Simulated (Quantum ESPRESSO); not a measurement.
# SiC (Moissanite 3C): modes at Γ and the response to a field, part 2 of 2

Which modes does SiC (Moissanite 3C) have at the zone centre?

Quantum ESPRESSO 7.5; DFT LDA, scalar-relativistic, plane waves, GBRV ultrasoft pseudopotentials.

So far. Step 2 (A probe with smearing): A gap of 1.3 eV opens on this mesh, so the crystal is taken as an insulator; the start stands at -4.4 GPa. Step 4 (Ground state): The cell stands at 0.085 GPa, close enough for phonons. The relaxed cell has a = 4.328 Å (conventional setting).

## 5. Linear response at Γ

At q = 0 one unit cell holds all displacements; symmetry groups them into irreducible representations that are solved one by one. The response to a field gives ε∞ and the Born charges, which polar modes need.

ph.in

```
phonons
 &inputph
    prefix='x',
    outdir='./tmp',
    fildyn='g.dyn',
    tr2_ph=1.0d-18,
    epsil=.true.,
 /
0.000000000000 0.000000000000 0.000000000000
```

The run is started by

```bash
> OMP_NUM_THREADS=1 mpirun -n 4 ph.x -nk 4 -in ph.in > ph.out
```

What it wrote:

```text
[banners, grids, parts of the stress and lines that vanish by symmetry left out]
[banner, memory and clock lines left out]
Program PHONON v.7.5

     ./tmp/x.save/

     IMPORTANT: XC functional enforced from input :
     Exchange-correlation= PZ
                           (   1   1   0   0   0   0   0)
     Any further DFT definition will be discarded
     Please, verify this is what you really want

     G-vector sticks info

     Reading collected, re-writing distributed wavefunctions in ./tmp/

     Number and degeneracy of irreps per q-point
       N         xq(1)         xq(2)         xq(3)   N irreps
       1   0.000000000   0.000000000   0.000000000       2
        3   3

     Calculation of q =    0.0000000   0.0000000   0.0000000

     phonons

     bravais-lattice index     =            0
     lattice parameter (alat)  =       5.7836  a.u.
     unit-cell volume          =     136.8002 (a.u.)^3
     number of atoms/cell      =            2
     number of atomic types    =            2
     kinetic-energy cut-off    =      55.0000  Ry
     charge density cut-off    =     440.0000  Ry
     convergence threshold     =      1.0E-18
     beta                      =       0.7000
     number of iterations used =            4
     Exchange-correlation= PZ
                           (   1   1   0   0   0   0   0)

     celldm(1)=    5.78363  celldm(2)=    0.00000  celldm(3)=    0.00000
     celldm(4)=    0.00000  celldm(5)=    0.00000  celldm(6)=    0.00000

     crystal axes: (cart. coord. in units of alat)
               a(1) = ( -0.7071  0.0000  0.7071 )
               a(2) = (  0.0000  0.7071  0.7071 )
               a(3) = ( -0.7071  0.7071  0.0000 )

     reciprocal axes: (cart. coord. in units 2 pi/alat)
               b(1) = ( -0.7071 -0.7071  0.7071 )
               b(2) = (  0.7071  0.7071  0.7071 )
               b(3) = ( -0.7071  0.7071 -0.7071 )

     Atoms inside the unit cell:

     Cartesian axes

     site n.  atom      mass           positions (alat units)
        1  Si     28.0850   tau(    1) = (    0.00000    0.00000    0.00000  )
        2  C      12.0110   tau(    2) = (   -0.35355    0.35355    0.35355  )

     Computing dynamical matrix for
                    q = (   0.0000000   0.0000000   0.0000000 )

     25 Sym.Ops. (with q -> -q+G )

     G cutoff =  372.8156  (  21331 G-vectors)     FFT grid: ( 40, 40, 40)
     G cutoff =  186.4078  (   7631 G-vectors)  smooth grid: ( 27, 27, 27)
     number of k points=    72
                       cart. coord. in units 2pi/alat
        k(    1) = (   0.0000000   0.0000000   0.0000000), wk =   0.0011574
        k(    2) = (  -0.0589256   0.0589256  -0.0589256), wk =   0.0092593
        k(    3) = (  -0.1178511   0.1178511  -0.1178511), wk =   0.0092593
        [... further k-points left out ...]

     PseudoPot. # 1 for Si read from file:
     ./pseudo/Si.upf
     Pseudo is Ultrasoft + core correction, Zval =  4.0
     Using radial grid of  899 points,  6 beta functions with:
                l(1) =   0
                l(2) =   0
                l(3) =   1
                l(4) =   1
                l(5) =   2
                l(6) =   2
     Q(r) pseudized with  8 coefficients,  rinner =    0.900   0.900   0.900
                                                       0.900   0.900

     PseudoPot. # 2 for C  read from file:
     ./pseudo/C.upf
     Pseudo is Ultrasoft + core correction, Zval =  4.0
     Using radial grid of  721 points,  4 beta functions with:
                l(1) =   0
                l(2) =   0
                l(3) =   1
                l(4) =   1
     Q(r) pseudized with  8 coefficients,  rinner =    1.100   1.100   1.100

     Mode symmetry, T_d (-43m)  point group:

     Electric field:
     Dielectric constant
     Born effective charges as d Force / d E

     Atomic displacements:
     There are    2 irreducible representations

     Representation     1      3 modes -  To be done

     Representation     2      3 modes -  To be done

     Alpha used in Ewald sum =   2.8000

     Electric Fields Calculation

      iter #   1   av.it.:   5.6
      thresh= 1.000E-02 alpha_mix =  0.700 |ddv_scf|^2 =  5.630E-08

      iter #   2   av.it.:  11.0
      thresh= 2.373E-05 alpha_mix =  0.700 |ddv_scf|^2 =  5.102E-10

      iter #   3   av.it.:  11.2
      thresh= 2.259E-06 alpha_mix =  0.700 |ddv_scf|^2 =  2.755E-11

      iter #   4   av.it.:  11.2
      thresh= 5.249E-07 alpha_mix =  0.700 |ddv_scf|^2 =  1.553E-13

      iter #   5   av.it.:  10.6
      thresh= 3.941E-08 alpha_mix =  0.700 |ddv_scf|^2 =  2.145E-15

      iter #   6   av.it.:  10.2
      thresh= 4.632E-09 alpha_mix =  0.700 |ddv_scf|^2 =  3.392E-17

      iter #   7   av.it.:  11.1
      thresh= 5.824E-10 alpha_mix =  0.700 |ddv_scf|^2 =  2.892E-20

     End of electric fields calculation

          Dielectric constant in cartesian axis

          (       6.924532637      -0.000000000      -0.000000000 )
          (      -0.000000000       6.924532637       0.000000000 )
          (      -0.000000000      -0.000000000       6.924532637 )

          Effective charges (d Force / dE) in cartesian axis without acoustic sum rule applied (asr)

           atom    1  Si    Mean Z*:        2.73005
      Ex  (        2.73005        0.00000        0.00000 )
      Ey  (        0.00000        2.73005       -0.00000 )
      Ez  (        0.00000       -0.00000        2.73005 )
           atom    2  C     Mean Z*:       -2.73162
      Ex  (       -2.73162        0.00000        0.00000 )
      Ey  (        0.00000       -2.73162        0.00000 )
      Ez  (       -0.00000       -0.00000       -2.73162 )

          Effective charges Sum: Mean:       -0.00156
             -0.00156        0.00000       -0.00000
              0.00000       -0.00156       -0.00000
              0.00000       -0.00000       -0.00156

          Effective charges (d Force / dE) in cartesian axis with asr applied:
           atom    1  Si    Mean Z*:        2.73084
      E*x (        2.73084        0.00000       -0.00000 )
      E*y (       -0.00000        2.73084       -0.00000 )
      E*z (        0.00000        0.00000        2.73084 )
           atom    2  C     Mean Z*:       -2.73084
      E*x (       -2.73084       -0.00000        0.00000 )
      E*y (        0.00000       -2.73084        0.00000 )
      E*z (       -0.00000       -0.00000       -2.73084 )

     Representation #   1 modes #   1   2   3

     Self-consistent Calculation

      iter #   1   av.it.:   5.8
      thresh= 1.000E-02 alpha_mix =  0.700 |ddv_scf|^2 =  1.666E-07

      iter #   2   av.it.:  11.2
      thresh= 4.082E-05 alpha_mix =  0.700 |ddv_scf|^2 =  1.304E-09

      iter #   3   av.it.:  11.2
      thresh= 3.611E-06 alpha_mix =  0.700 |ddv_scf|^2 =  2.772E-12

      iter #   4   av.it.:  11.5
      thresh= 1.665E-07 alpha_mix =  0.700 |ddv_scf|^2 =  5.384E-14

      iter #   5   av.it.:  11.2
      thresh= 2.320E-08 alpha_mix =  0.700 |ddv_scf|^2 =  4.251E-16

      iter #   6   av.it.:  10.9
      thresh= 2.062E-09 alpha_mix =  0.700 |ddv_scf|^2 =  1.001E-18

      iter #   7   av.it.:  10.8
      thresh= 1.000E-10 alpha_mix =  0.700 |ddv_scf|^2 =  3.680E-20

     End of self-consistent calculation

     Convergence has been achieved

     Representation #   2 modes #   4   5   6

     Self-consistent Calculation

      iter #   1   av.it.:   5.2
      thresh= 1.000E-02 alpha_mix =  0.700 |ddv_scf|^2 =  7.817E-09

      iter #   2   av.it.:  11.6
      thresh= 8.841E-06 alpha_mix =  0.700 |ddv_scf|^2 =  5.485E-10

      iter #   3   av.it.:  10.9
      thresh= 2.342E-06 alpha_mix =  0.700 |ddv_scf|^2 =  6.781E-12

      iter #   4   av.it.:  11.0
      thresh= 2.604E-07 alpha_mix =  0.700 |ddv_scf|^2 =  4.923E-14

      iter #   5   av.it.:  11.5
      thresh= 2.219E-08 alpha_mix =  0.700 |ddv_scf|^2 =  1.307E-15

      iter #   6   av.it.:  11.7
      thresh= 3.615E-09 alpha_mix =  0.700 |ddv_scf|^2 =  7.076E-18

      iter #   7   av.it.:  10.8
      thresh= 2.660E-10 alpha_mix =  0.700 |ddv_scf|^2 =  1.513E-19

     End of self-consistent calculation

     Convergence has been achieved

     Number of q in the star =    1
     List of q in the star:
          1   0.000000000   0.000000000   0.000000000

          Dielectric constant in cartesian axis

          (       6.924532637      -0.000000000      -0.000000000 )
          (      -0.000000000       6.924532637       0.000000000 )
          (      -0.000000000      -0.000000000       6.924532637 )

          Effective charges (d Force / dE) in cartesian axis without acoustic sum rule applied (asr)

           atom    1  Si    Mean Z*:        2.73005
      Ex  (        2.73005        0.00000        0.00000 )
      Ey  (        0.00000        2.73005       -0.00000 )
      Ez  (        0.00000       -0.00000        2.73005 )
           atom    2  C     Mean Z*:       -2.73162
      Ex  (       -2.73162        0.00000        0.00000 )
      Ey  (        0.00000       -2.73162        0.00000 )
      Ez  (       -0.00000       -0.00000       -2.73162 )

          Effective charges Sum: Mean:       -0.00156
             -0.00156        0.00000       -0.00000
              0.00000       -0.00156       -0.00000
              0.00000       -0.00000       -0.00156

          Effective charges (d Force / dE) in cartesian axis with asr applied:
           atom    1  Si    Mean Z*:        2.73084
      E*x (        2.73084        0.00000       -0.00000 )
      E*y (       -0.00000        2.73084       -0.00000 )
      E*z (        0.00000        0.00000        2.73084 )
           atom    2  C     Mean Z*:       -2.73084
      E*x (       -2.73084       -0.00000        0.00000 )
      E*y (        0.00000       -2.73084        0.00000 )
      E*z (       -0.00000       -0.00000       -2.73084 )

     Diagonalizing the dynamical matrix

     q = (    0.000000000   0.000000000   0.000000000 )

 **************************************************************************
     freq (    1) =      -0.231784 [THz] =      -7.731472 [cm-1]
     freq (    2) =      -0.231784 [THz] =      -7.731472 [cm-1]
     freq (    3) =      -0.231784 [THz] =      -7.731472 [cm-1]
     freq (    4) =      23.934931 [THz] =     798.383345 [cm-1]
     freq (    5) =      23.934931 [THz] =     798.383345 [cm-1]
     freq (    6) =      23.934931 [THz] =     798.383345 [cm-1]
 **************************************************************************

     Mode symmetry, T_d (-43m)  point group:

     freq (   1-   3) =         -7.7  [cm-1]   --> T_2  G_15 P_4   I+R
     freq (   4-   6) =        798.4  [cm-1]   --> T_2  G_15 P_4   I+R
```

Wall time 40 s (4 MPI ranks of Arm Neoverse V1, shared host); 2.7 min of CPU time.

This step gave:

```yaml
miss_of_the_charge_sum_rule: 0.001570 e
largest_acoustic_frequency_at_the_zone_centre_before_the_sum_rule: -7.73 cm⁻¹
highest_optical_zone_centre_mode_no_lo_to_term: 798.4 cm⁻¹
lowest_optical_zone_centre_mode: 798.4 cm⁻¹
mean_high_frequency_dielectric_constant: 6.925
largest_born_charge_in_size_third_of_the_trace: 2.732 e
```

Born charge (rows field, columns displacement), before the sum rule (e), principal values of the symmetric part by kind of site:

```tsv
atom	atoms with these values	low	middle	high	mean
Si1	1	2.73	2.73	2.73	2.73
C2	1	-2.73	-2.73	-2.73	-2.73
```

In full for C2:

```
-2.73  0.00  0.00
 0.00 -2.73  0.00
 0.00  0.00 -2.73
```

High-frequency dielectric tensor:

```
6.92 0.00 0.00
0.00 6.92 0.00
0.00 0.00 6.92
```

The acoustic modes at Γ come out as far as 7.7 cm⁻¹ from zero, where they should vanish, a small numerical error; the Born charges miss their sum rule by 0.0016 e, which is good.

## 6. Zone-centre analysis

A rigid shift of the crystal must cost nothing, but grids and finite bases break this; the acoustic sum rule is imposed before the matrix is diagonalised again. With Born charges the intensities follow, and the static dielectric tensor.

dynmat.in

```
 &input
    fildyn='g.dyn',
    asr='simple',
    fileig='dynmat.eig',
    lperm=.true.,
 /
```

The run is started by

```bash
> dynmat.x -in dynmat.in > dynmat.out
```

What it wrote:

```text
[banner, memory and clock lines left out]
Program DYNMAT v.7.5

     Reading Dynamical Matrix from file g.dyn
     ...Force constants read
     ...epsilon and Z* read
     A direction for q was not specified:TO-LO splitting will be absent

     Polarizability (A^3 units)
     multiply by 0.336152 for Clausius-Mossotti correction
         9.557282   -0.000000   -0.000000
        -0.000000    9.557282   -0.000000
        -0.000000    0.000000    9.557282

     IR activities are in (D/A)^2/amu units

# mode   [cm-1]    [THz]      IR
    1      0.00    0.0000    0.0000
    2      0.00    0.0000    0.0000
    3      0.00    0.0000    0.0000
    4    798.42   23.9362   20.4507
    5    798.42   23.9362   20.4507
    6    798.42   23.9362   20.4507

Electronic dielectric permittivity tensor (relative, adimensional)
         6.924533   -0.000000   -0.000000
        -0.000000    6.924533   -0.000000
        -0.000000    0.000000    6.924533

 ... with zone-center polar mode contributions
        10.299755    0.000000    0.000000
         0.000000   10.299755    0.000000
         0.000000    0.000000   10.299755
```

Wall time 0.47 s (1 thread).

This step gave:

* mean static dielectric constant: 10.30

Unit eigenvectors of the mass-weighted matrix after the sum rule; no LO-TO term. The modes at Γ (shares of kinetic energy by element, %):

```tsv
mode	frequency (cm⁻¹)	symmetry	Si %	C %
1	0.0	acoustic	70	30
2	0.0	acoustic	70	30
3	0.0	acoustic	70	30
4	798.4	T2	30	70
5	798.4	T2	30	70
6	798.4	T2	30	70
```

Displacements in mode 5 (798.4 cm⁻¹), the largest set to 1:
```
Si1  0.00  0.00 -0.43
C2   0.00  0.00  1.00
```

Degenerate modes summed, no LO-TO term. Infrared lines, with heights relative to the strongest:

```tsv
position (cm⁻¹)	lines merged	label	IR intensity, relative
798	3	T2	100
```

Static dielectric tensor (ions relaxed, fixed cell):

```
10.30  0.00  0.00
 0.00 10.30  0.00
 0.00  0.00 10.30
```

The rule moves no optical mode by more than 0.1 cm⁻¹.

## 7. Modes along a direction of q (1 0 0)

A longitudinal polar mode sets up a macroscopic field that stiffens it; the term hangs on the direction from which q goes to zero.

dynmat.in

```
 &input
    fildyn='g.dyn',
    asr='simple',
    fileig='dynmat.eig',
    q(1)=1.0,
    q(2)=0.0,
    q(3)=0.0,
 /
```

The run is started by

```bash
> dynmat.x -in dynmat.in > dynmat.out
```

What it wrote:

```text
[banner, memory and clock lines left out]
Program DYNMAT v.7.5

     Reading Dynamical Matrix from file g.dyn
     ...Force constants read
     ...epsilon and Z* read

     Polarizability (A^3 units)
     multiply by 0.336152 for Clausius-Mossotti correction
         9.557282   -0.000000   -0.000000
        -0.000000    9.557282   -0.000000
        -0.000000    0.000000    9.557282

     IR activities are in (D/A)^2/amu units

# mode   [cm-1]    [THz]      IR
    1     -0.00   -0.0000    0.0000
    2      0.00    0.0000    0.0000
    3      0.00    0.0000    0.0000
    4    798.42   23.9362   20.4507
    5    798.42   23.9362   20.4507
    6    973.76   29.1926   20.4507
```

Run time: 0.47 s. Hardware: 1 thread.

Read from the output:

```
highest mode moved by the LO-TO term : 973.8 cm⁻¹
```

Zone-centre frequencies as printed; negative means imaginary. Modes:

```tsv
mode	frequency (cm⁻¹)
1	0
2	0
3	0
4	798.4
5	798.4
6	973.8
```

The field moves one mode, from 798 to 974 cm⁻¹; the others stay.

## 8. Outcome

```json
{
 "space group after relaxation": "F-43m",
 "volume per atom": "10.1 Å³",
 "gap on the k-mesh": "1.30 eV",
 "highest optical zone-centre mode (no LO-TO term)": "798.4 cm⁻¹",
 "highest mode moved by the LO-TO term": "973.8 cm⁻¹",
 "mean high-frequency dielectric constant": "6.92",
 "largest Born charge in size (third of the trace)": "2.73 e",
 "mean static dielectric constant": "10.3",
 "imaginary optical modes at the zone centre (no q mesh in this session)": "none"
}
```

**Reading.** At the LDA level the optical modes of SiC (Moissanite 3C) at the zone centre (no LO-TO term) lie at 798 cm⁻¹. Along the directions run, the highest mode that the macroscopic field moves lies at 974 cm⁻¹. Lattice motion raises the mean dielectric constant from 6.925 to 10.30. The Lyddane-Sachs-Teller relation holds: (ωLO/ωTO)² is 1.49 and ε₀/ε∞ is 1.49. These are harmonic frequencies at zero temperature: anharmonic shifts and linewidths and thermal expansion are left out.

Comparison with the measured values:

| quantity | measured | LDA GBRV ultrasoft, Quantum ESPRESSO |
| --- | --- | --- |
| lattice constant a (Å) | 4.357 | 4.328 (-0.7 %) |
| band gap (gap on the k-mesh) (eV) | 2.4 | 1.30 (-1.10 eV) |
| ε∞ (mean of the tensor) | 6.49 | 6.92 (+6.7 %) |
| Raman mode, TO (cm⁻¹) | 796 | 798 (+0.3 %) |
| infrared mode, TO at Gamma (cm⁻¹) | 797.5 | 798 (+0.1 %) |

Measured values from arxiv:1210.3244 (2012), pmc:7200658 (2020), arxiv:astro-ph/9903031 (1999) and arxiv:0803.1210 (2008).

How well it matches: The lattice constant a is off by -0.7 %: good agreement. The band gap is off by -1.10 eV. Local and semilocal functionals usually give gaps below the measured ones. The computed gap is read on a k-mesh, which can miss the band edges. Zero-point and thermal motion shift the measured gap. The ε∞ is off by +6.7 %: good agreement. The Raman mode is off by +0.3 %: good agreement. The infrared mode is off by +0.1 %: good agreement. The grades are ours: good and fair within 0.7 and 1.5 % for the lattice constant a, 7 and 18 % for the ε∞, 3 and 7 % for the Raman mode and 3 and 7 % for the infrared mode. Zero-point motion and thermal expansion (measured at up to 300 K) are not in the computed lattice constants, Raman mode and infrared mode.

[Host names and launcher messages were left out of these logs when they were recorded.]

[Logs are printed without paths, hosts, clocks, repeated set-up lines and the standing remarks that a program may print on its own settings, such as how far it seeks lower states.]

[Hosts, paths, dates, database ids (printed as entryN), source tags and the programs' standing remarks are cut or masked in the printed files.]
